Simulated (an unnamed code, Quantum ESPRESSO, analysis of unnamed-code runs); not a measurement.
# Cost and accuracy of the highest mode of the displaced atoms of H_i in LaNbO₄ (I4_1/a)

How far must the settings be pushed before the highest mode of the displaced atoms of H_i (+1) in LaNbO₄ (I4_1/a) settles, and what does each step cost?

Plane-wave PAW DFT in the unnamed code at the zone centre of each supercell. After a relaxation a few atoms at the defect (those nearest to its light atom or its centre) are displaced, the others held, and the harmonic modes are solved. Times come from shared hosts of several kinds and count the displaced-atom runs alone. These are calculated values, not measurements.

Starting site of the defect: 6-fold void. In the base set-up the atom that carries the highest mode (H) ends with O at 1.00, O at 1.85, O at 2.43, Nb at 2.50, La at 2.55, O at 2.61 and O at 2.70 Å as nearest neighbours. The structures are local minima reached from one kind of start; other sites or distortions can lie lower, and none is compared here.

### Step 1. Size of the cell

Images of the defect overlap, and the zone centre samples the host's bands coarsely; both fade as cells grow, though unevenly, since the sampling depends on the cell's shape. All at LDA, 420 eV.

```csv
host atoms (repeat),highest modes (cm⁻¹),highest lies on,atoms displaced,wall time × threads,note
48 (7.5 Å),"3188, 981, 860","H49, share 0.94",7,62 s × 4,
96 (10.7 Å),"3236, 973, 806","H97, share 0.94",5,3.6 min × 4,
144 (12.6 Å),"2806, 1088, 986","H145, share 0.94",9,46 min × 4,"unlike the base (H has O 1.02, O 1.64, La 2.47, Nb 2.53, O 2.59, O 2.63, O 2.66, La 2.71 Å)"
```

Between 48 and 96 atoms the highest mode of the displaced atoms moves by 48 cm⁻¹; two cells can't show whether it has settled.

### Step 2. Plane-wave cutoff

The host’s cell is kept, and all else is run anew at each cutoff; differences of energies settle sooner than total energies. 48 host atoms, LDA.

```csv
cutoff (eV),highest modes (cm⁻¹),highest lies on,atoms displaced,wall time × threads,note
420,"3188, 981, 860","H49, share 0.94",7,62 s × 4,
520,"3194, 980, 857","H49, share 0.94",7,4.6 min × 4,
700,"3195, 979, 858","H49, share 0.94",7,4.2 min × 4,
```

Against the cutoff it is within about 10 cm⁻¹ of the last value from 420 eV on. The lowest cutoff compared, 420 eV, is off by 7 cm⁻¹.

### Step 3. Another program

The same cell of 48 host atoms and the same functional (LDA) in Quantum ESPRESSO 7.5, with its own relaxed host cell, other potentials and other cutoffs, and force constants from separate displaced runs.

```csv
"program, potentials",highest modes (cm⁻¹),highest lies on,atoms displaced,wall time × threads,note
"unnamed code, own PAW","3188, 981, 860","H49, share 0.94",7,62 s × 4,
"Quantum ESPRESSO, GBRV 1.5 LDA, 45 Ry","3196, 987, 884","H49, share 0.94",7,–,
```

The other program lies 8 cm⁻¹ from the unnamed code, within the tolerance used here.

### Step 4. Number of displaced atoms

A local mode needs only the atoms that take part in it. 48 host atoms, LDA.

```csv
asked for,highest modes (cm⁻¹),highest lies on,atoms displaced,wall time × threads,note
1,"3093, 963, 834","H49, share 1.00",1,27 s × 4,
2,"3188, 976, 842","H49, share 0.94",2,49 s × 4,
4,"3188, 978, 856","H49, share 0.94",4,94 s × 4,
7,"3188, 981, 860","H49, share 0.94",7,62 s × 4,
8,"3188, 981, 861","H49, share 0.94",8,3.1 min × 4,
14,"3188, 983, 867","H49, share 0.94",14,5.3 min × 4,
```

Against the number of displaced atoms the highest mode is within about 10 cm⁻¹ of the last value from 2 atoms on. The lower modes can settle later.

### Step 5. Results

| Item | Value |
| --- | --- |
| spread over the cutoffs, unmarked rows | 7 cm⁻¹ |
| largest distance of the other program from the unnamed code | 8 cm⁻¹ |

What this shows: Among the unmarked rows shown, the highest mode of the displaced atoms spans, largest first: the number of displaced atoms (95 cm⁻¹), the cell (size and shape) (48 cm⁻¹), program and potentials (8 cm⁻¹) and the cutoff (7 cm⁻¹). Each range rests on a few rows, one of which can set it, so near ranges are not ranked by this. With the marked rows counted, the ranges are: size of the cell 430 cm⁻¹; the order can then change. Harmonic modes with the far atoms held. The modes aren't set against the host's spectrum here; a mode inside it is discrete only because the far atoms are held. Rows marked as unlike the base differ from it in neighbours, bond lengths or modes: another site, or the same one much changed. They are left out of the comparisons, so the ranges can understate what a setting does, and which structure lies lower wasn't compared. The number of displaced atoms differs between some rows, which moves the lower modes more than the highest. 2 more set-ups of this series ran and are not shown (cutoff 280, cutoff 340): failed, did not pass the tests of state used here, repeated a row, stood alone in its kind, or finished and is held back. With them the ranges can be wider and the order can change.

Wall times in the study that this comes from, which may hold more runs than are used here, on shared hosts:

| program | run | level | formula | atoms | charge | k-mesh | cutoff | hardware | runs | wall time |
| --- | --- | --- | --- | --- | --- | --- | --- | --- | --- | --- |
| unnamed code | relaxation of atoms | LDA | La16Nb16HO64; LaNbO4; La8Nb8HO32 | 24 to 97 | 0 to +1 | 1×1×1 to 2×2×1 | 420 eV | 4 threads of Intel Xeon 6975P-C (Granite Rapids) | 6 | 2.6 s to 3.8 min each |
| unnamed code | write-host-input (post-processing) | LDA | LaNbO4 | 12 | 0 | – | – | 4 threads of Intel Xeon 6975P-C (Granite Rapids) | 4 | 0.41 to 0.55 s each |
| unnamed code | SCF | LDA | LaNbO4 | 12 to 96 | 0 | 1×1×1 to 7×7×7 | 420 eV | 4 threads of Arm Neoverse N1 | 2 | 12 to 26 s each |
| unnamed code | SCF | LDA | La16Nb16HO64; LaNbO4; La8Nb8HO32 | 12 to 97 | 0 to +1 | 1×1×1 to 7×7×7 | 420 eV | 4 threads of Intel Xeon 6975P-C (Granite Rapids) | 6 | 1.4 to 20 s each |
| unnamed code | SCF | LDA, spin-polarised | La16Nb16HO64; La8Nb8HO32 | 49 to 97 | 0 | 1×1×1 to 2×2×2 | 420 eV | 4 threads of Intel Xeon 6975P-C (Granite Rapids) | 2 | 41 to 64 s each |
| unnamed code | relaxation of atoms | LDA | LaNbO4 | 96 | 0 | 1×1×1 | 420 eV | 4 threads of Arm Neoverse N1 | 1 | 2.3 min |
| unnamed code | SCF and bands | LDA | LaNbO4 | 12 | 0 | 7×7×7 | 420 eV | 4 threads of Intel Xeon 6975P-C (Granite Rapids) | 3 | 14 to 16 s each |
| unnamed code | place-levels (post-processing) | LDA | La16Nb16HO64; La8Nb8HO32 | 49 to 97 | 0 | – | – | 4 threads of Intel Xeon 6975P-C (Granite Rapids) | 3 | 0.05 to 0.17 s each |
| unnamed code | phonons of some atoms, from a saved state | LDA | La16Nb16HO64; La8Nb8HO32 | 49 to 97 | +1 | 1×1×1 | 420 eV | 4 threads of Intel Xeon 6975P-C (Granite Rapids) | 2 | 62 s to 3.6 min each |
| unnamed code | cell relaxation | LDA | LaNbO4 | 12 | 0 | 7×7×7 | 420 eV | 4 threads of Intel Xeon Platinum 8259CL at 2.50GHz (Skylake/Cascade Lake) | 1 | 70 s |
| unnamed code | DFPT phonons | PBEsol | LaNbO4 | 12 | 0 | 6×6×6 | 420 eV | 4 threads of Intel Xeon Platinum 8259CL at 2.50GHz (Skylake/Cascade Lake) | 1 | 9.3 min |
| unnamed code | SCF | LDA | LaNbO4; La8Nb8HO32 | 12 to 49 | 0 to +1 | 1×1×1 to 7×7×7 | 700 eV | 4 threads of Intel Xeon Platinum 8259CL at 2.50GHz (Skylake/Cascade Lake) | 4 | 6.2 to 72 s each |
| unnamed code | relaxation of atoms | LDA | LaNbO4; La8Nb8HO32 | 48 to 49 | 0 to +1 | 1×1×1 | 700 eV | 4 threads of Intel Xeon Platinum 8259CL at 2.50GHz (Skylake/Cascade Lake) | 4 | 24 s to 1.9 min each |
| unnamed code | write-host-input (post-processing) | LDA | LaNbO4 | 12 | 0 | – | – | 4 threads of Intel Xeon Platinum 8259CL at 2.50GHz (Skylake/Cascade Lake) | 2 | 1 to 1.1 s each |
| unnamed code | SCF and bands | LDA | LaNbO4 | 12 | 0 | 7×7×7 | 700 eV | 4 threads of Intel Xeon Platinum 8259CL at 2.50GHz (Skylake/Cascade Lake) | 2 | 57 s each |
| unnamed code | SCF | LDA, spin-polarised | La8Nb8HO32 | 49 | 0 | 2×2×2 | 700 eV | 4 threads of Intel Xeon Platinum 8259CL at 2.50GHz (Skylake/Cascade Lake) | 1 | 3.8 min |
| unnamed code | place-levels (post-processing) | LDA | La8Nb8HO32 | 49 | 0 | – | – | 4 threads of Intel Xeon Platinum 8259CL at 2.50GHz (Skylake/Cascade Lake) | 2 | 0.12 to 0.22 s each |
| unnamed code | phonons of some atoms, from a saved state | LDA | La8Nb8HO32 | 49 | +1 | 1×1×1 | 700 eV | 4 threads of Intel Xeon Platinum 8259CL at 2.50GHz (Skylake/Cascade Lake) | 1 | 4.2 min |
| unnamed code | SCF | LDA | LaNbO4; La8Nb8HO32 | 12 to 49 | 0 to +1 | 1×1×1 to 7×7×7 | 520 eV | 4 threads of AMD EPYC 7R43 (Zen 3) | 4 | 4 s to 1.7 min each |
| unnamed code | relaxation of atoms | LDA | LaNbO4; La8Nb8HO32 | 48 to 49 | 0 to +1 | 1×1×1 | 520 eV | 4 threads of AMD EPYC 7R43 (Zen 3) | 4 | 25 s to 2.3 min each |
| unnamed code | write-host-input (post-processing) | LDA | LaNbO4 | 12 | 0 | – | – | 4 threads of AMD EPYC 7R43 (Zen 3) | 2 | 0.8 to 0.84 s each |
| unnamed code | SCF and bands | LDA | LaNbO4 | 12 | 0 | 7×7×7 | 520 eV | 4 threads of AMD EPYC 7R43 (Zen 3) | 2 | 60 to 68 s each |
| unnamed code | SCF | LDA, spin-polarised | La8Nb8HO32 | 49 | 0 | 2×2×2 | 520 eV | 4 threads of AMD EPYC 7R43 (Zen 3) | 1 | 5.4 min |
| unnamed code | place-levels (post-processing) | LDA | La8Nb8HO32 | 49 | 0 | – | – | 4 threads of AMD EPYC 7R43 (Zen 3) | 2 | 0.13 to 0.31 s each |
| unnamed code | phonons of some atoms, from a saved state | LDA | La8Nb8HO32 | 49 | +1 | 1×1×1 | 520 eV | 4 threads of AMD EPYC 7R43 (Zen 3) | 1 | 4.6 min |
| unnamed code | relaxation of atoms | LDA | La8Nb8HO32; LaNbO4; La24Nb24HO96 | 12 to 145 | 0 to +1 | 1×1×1 to 2×2×3 | 420 eV | 4 threads of Arm Neoverse V1 | 6 | 3.2 s to 18 min each |
| unnamed code | SCF and bands | LDA | LaNbO4 | 12 | 0 | 2×2×3 to 7×7×7 | 420 eV | 4 threads of Arm Neoverse V1 | 3 | 33 to 83 s each |
| unnamed code | SCF | LDA | La8Nb8HO32; LaNbO4; La24Nb24HO96 | 12 to 145 | 0 to +1 | 1×1×1 to 7×7×7 | 420 eV | 4 threads of Arm Neoverse V1 | 5 | 6.4 to 92 s each |
| unnamed code | SCF | LDA, spin-polarised | La8Nb8HO32; La24Nb24HO96 | 49 to 145 | 0 | 1×1×1 to 2×2×2 | 420 eV | 4 threads of Arm Neoverse V1 | 2 | 3.5 to 4 min each |
| unnamed code | write-host-input (post-processing) | LDA | LaNbO4 | 12 | 0 | – | – | 4 threads of Arm Neoverse V1 | 3 | 0.67 to 0.77 s each |
| unnamed code | place-levels (post-processing) | LDA | La8Nb8HO32; La24Nb24HO96 | 49 to 145 | 0 | – | – | 4 threads of Arm Neoverse V1 | 3 | 0.09 to 0.21 s each |
| unnamed code | phonons of some atoms, from a saved state | LDA | La8Nb8HO32; La24Nb24HO96 | 49 to 145 | +1 | 1×1×1 | 420 eV | 4 threads of Arm Neoverse V1 | 6 | 27 s to 46 min each |
| unnamed code | DFPT phonons | LDA | LaNbO4 | 12 | 0 | 6×6×6 | 420 eV | 4 threads of Arm Neoverse V1 | 1 | 12 min |

Each time is that of one step. Some steps read the files of earlier runs, which need not all be listed here.

[Logs are printed without paths, hosts, clocks, repeated set-up lines and the standing remarks that a program may print on its own settings, such as how far it seeks lower states.]

[Hosts, paths, dates, database ids (printed as entryN), source tags and the programs' standing remarks are cut or masked in the printed files.]
